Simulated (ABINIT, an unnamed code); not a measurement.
An input for ABINIT 10.8.3.22 (patched build) (LiF (P6_3mc)):

```
acell 3*1.0 Angstrom
rprim 
  3.060939817494 -0.000000000024 0.000000000000
  -1.530469908727 2.650851641417 0.000000000000
  0.000000000000 0.000000000000 4.807324570000
ntypat 2
znucl 3 9
natom 4
typat 1 1 2 2
xred 
  0.333333333333 0.666666666667 0.381154260000
  0.666666666667 0.333333333333 0.881154260000
  0.333333333333 0.666666666667 0.993843740000
  0.666666666667 0.333333333333 0.493843740000
pp_dirpath "pseudos"
pseudos "Li.upf, F.upf"
ecut 36
ngkpt 6 6 4
nshiftk 1
shiftk 0.11 0.21 0.31
kptopt 3
chksymbreak 0
iscf -2
irdden 1
istwfk *1
nband 26
nbdbuf 4
tolwfr 1e-09
nstep 60
prtvol 0
indata_prefix "in"
outdata_prefix "out"
tmpdata_prefix "tmp"
```

```sh
abinit run.abi > log
```

Estimate wall time and host memory on 1 MPI rank of Arm Neoverse V1, shared host.

It took 98 s; on shared hardware allow 49 s to 3.3 min. Peak host memory was 0.21 GiB.

[Paths, hosts, dates, memory and timing lines, banners, echoed tables and standing remarks are left out of the program output.]

[Logs are printed without paths, hosts, clocks, repeated set-up lines and the standing remarks that a program may print on its own settings, such as how far it seeks lower states.]

[Runs of the session that timed out or met a known fault of the program may be left out.]

[Hosts, paths, dates, database ids (printed as entryN), source tags and the programs' standing remarks are cut or masked in the printed files.]

[G0W0 gaps are taken among the corrected bands and points alone; a level outside them can change the order at an edge.]

[Where the unnamed code stands beside ABINIT at settings called matched, ABINIT's density can come from a denser mesh and the files from another edition; pairs whose starting gaps differed by over 0.03 eV were left out, so agreement reads better than it is.]
